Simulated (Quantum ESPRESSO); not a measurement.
Records of electronic-structure calculations.

### Fixed-spin-moment curve of MnAs

Symmetry: P6_3/mmc, No. 194, hexagonal system. The conventional cell has a = 3.710 Å, b = 3.710 Å, c = 5.691 Å, α = 90.00°, β = 90.00°, γ = 120.00°. Nearest to Mn lie 6 As at 2.57 Å and 2 Mn at 2.85 Å. Nearest to As lie 6 Mn at 2.57 Å. Farther neighbours are not listed.

```yaml
method: PBEsol; plane waves with GBRV 1.5 PBEsol potentials, no spin-orbit coupling (and 1 further level or step)
program: Quantum ESPRESSO 7.5
settings_of_one_run: GBRV 1.5 PBEsol, potential files Mn: mn_pbesol_v1.5.uspp.F.UPF, As: as_pbesol_v1.uspp.F.UPF, cutoff 544.23 eV, 8×8×8 k-mesh, 32 bands, fermi-dirac occupations, smearing width 0.05 eV, collinear spin, SCF threshold 8.00e-9, starting moments 3.5 3.5 0 0 μB
cost: 8 runs, 4.5 min in all on 2 MPI ranks of AMD EPYC 9R45, shared host (the runs of this entry)
notes: The database entry behind the starting cell differs from later determinations by our own check (0.1 to 0.3 % short, probably kX units). The run is spin-polarised, with a total moment of 6.23 μB a cell (absolute 6.99). All runs start parallel; opposed orders may lie lower.
moment_of_the_free_run: 6.23 μB a cell
energy_at_zero_total_moment: 1568 meV a cell over the lowest
delta_e_delta_m2_from_the_lowest_point_to_7p01_and_to_5p61_mu_b: 136 and 136 meV/μB²
```

At zero total moment the site moments vanish, so the 1568 meV a cell is the energy of forming them. The points show one minimum alone.

[Logs and program files are shortened in this print: banners, set-up blocks, solver, clock and traceback lines can be left out without a mark of their own.]

[Logs are printed without paths, hosts, clocks, repeated set-up lines and the standing remarks that a program may print on its own settings, such as how far it seeks lower states.]

[Hosts, paths, dates, database ids (printed as entryN), source tags and the programs' standing remarks are cut or masked in the printed files.]

[Where a cell is said to come from a database of computed structures, the database is the Materials Project.]
